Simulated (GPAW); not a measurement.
Two runs on Diamond (Fd-3m, 2 atoms a cell).

```cif
data_structure
_symmetry_space_group_name_H-M 'P 1'
_symmetry_Int_Tables_number 1
_cell_length_a 2.5221
_cell_length_b 2.5221
_cell_length_c 2.5221
_cell_angle_alpha 60.000
_cell_angle_beta 60.000
_cell_angle_gamma 60.000
_cell_volume 11.34
loop_
_atom_site_label
_atom_site_type_symbol
_atom_site_fract_x
_atom_site_fract_y
_atom_site_fract_z
_atom_site_occupancy
C1 C 0.00000 0.00000 0.00000 1
C2 C 0.25000 0.25000 0.25000 1
```

The cell and positions come from the Crystallography Open Database and are kept as given unless a step says otherwise.

The first (GPAW, G0W0 on LDA, PAW, 8×8×8 mesh, 78 bands, screening to 210 eV, Godby-Needs plasmon pole) moved the gap on the mesh from 4.10 eV to 5.41 eV.

Q: What gap does the second give (GPAW, G0W0 on LDA, PAW, 8×8×8 mesh, 78 bands, screening to 210 eV, full frequency, Hilbert transform)?

5.45 eV, that is +0.04 eV from the first. These two treatments agree here; that need not hold for other pole counts or grids.

These stock PAW sets were not made for GW.

In the G0W0 run levels were corrected at 2 k points alone, so a gap called «on the mesh» is the least over those, and an edge elsewhere would be missed.

Wall times in the study that this comes from, which may hold more runs than are used here (GPAW, LDA, C, 2 atoms, cutoff 600 eV), all on 8 MPI ranks of Intel Xeon 6975P-C (Granite Rapids), shared host:

| run | k-mesh | bands | screening cutoff | frequencies | wall time |
| --- | --- | --- | --- | --- | --- |
| SCF | 12×12×12 | – | – | – | 2.8 s |
| states at fixed density | 8×8×8 | 178 | – | – | 2.8 s |
| G0W0 | 8×8×8 | 78 | 210 eV | plasmon pole | 24 s |
| G0W0 | 8×8×8 | 78 | 210 eV | full frequency | 57 s |

Each time is that of one step. Some steps read the files of earlier runs, which need not all be listed here.

[Paths, hosts, dates, memory and timing lines, banners, echoed tables and standing remarks are left out of the program output.]

[Logs are printed without paths, hosts, clocks, repeated set-up lines and the standing remarks that a program may print on its own settings, such as how far it seeks lower states.]

[Runs of the session that timed out or met a known fault of the program may be left out.]

[Hosts, paths, dates, database ids (printed as entryN), source tags and the programs' standing remarks are cut or masked in the printed files.]
